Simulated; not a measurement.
Planning a GW calculation on ZrSe2 (P-3m1).

```cif
data_structure
_symmetry_space_group_name_H-M 'P 1'
_symmetry_Int_Tables_number 1
_cell_length_a 3.7660
_cell_length_b 3.7660
_cell_length_c 6.1500
_cell_angle_alpha 90.000
_cell_angle_beta 90.000
_cell_angle_gamma 120.000
_cell_volume 75.54
loop_
_atom_site_label
_atom_site_type_symbol
_atom_site_fract_x
_atom_site_fract_y
_atom_site_fract_z
_atom_site_occupancy
Zr1 Zr 0.00000 0.00000 0.00000 1
Se2 Se 0.66667 0.33333 0.74195 1
Se3 Se 0.33333 0.66667 0.25805 1
```

Geometry: measured lattice cell, ions relaxed with PBE; the structure entry is the Materials Project's. The runs that relaxed it are not among those shown.

Runs so far (start PBE, PAW set soft_1 files, 6×6×4 mesh). Times are wall times on 1 × NVIDIA H100 80GB HBM3 (shared by 6 runs) with 3 threads of AMD EPYC 7R13 (Zen 3), shared host, good to a factor of about two.

```csv
bands summed,cutoff (eV),gap on the mesh (eV),time
101,60,0.744,22 s
247,120,0.889,36 s
```

Question: What should the next rung give, with 507 bands and screening to 200 eV, and where is the limit?

The error falls about as one over the bands when the cutoff rises with them. A line through the two highest rungs given predicts 0.940 eV; the run gave 0.946 eV, close to it. The two highest rungs put the limit near 1.000 eV, the pair below near 0.989 eV; their difference is a rough measure of what is unsettled in bands and cutoff; the mesh is a separate error.

Gaps are over the mesh's points; an edge off the mesh would be missed. Limits: not at the basis limit; no spin-orbit coupling; coarse k mesh.

[Paths, hosts, dates, memory and timing lines, banners, echoed tables and standing remarks are left out of the program output.]

[Logs are printed without paths, hosts, clocks, repeated set-up lines and the standing remarks that a program may print on its own settings, such as how far it seeks lower states.]

[Runs of the session that timed out or met a known fault of the program may be left out.]

[Cells called generated may have been cut or substituted from an entry of the Crystallography Open Database or the Materials Project.]

[Hosts, paths, dates, database ids (printed as entryN), source tags and the programs' standing remarks are cut or masked in the printed files.]
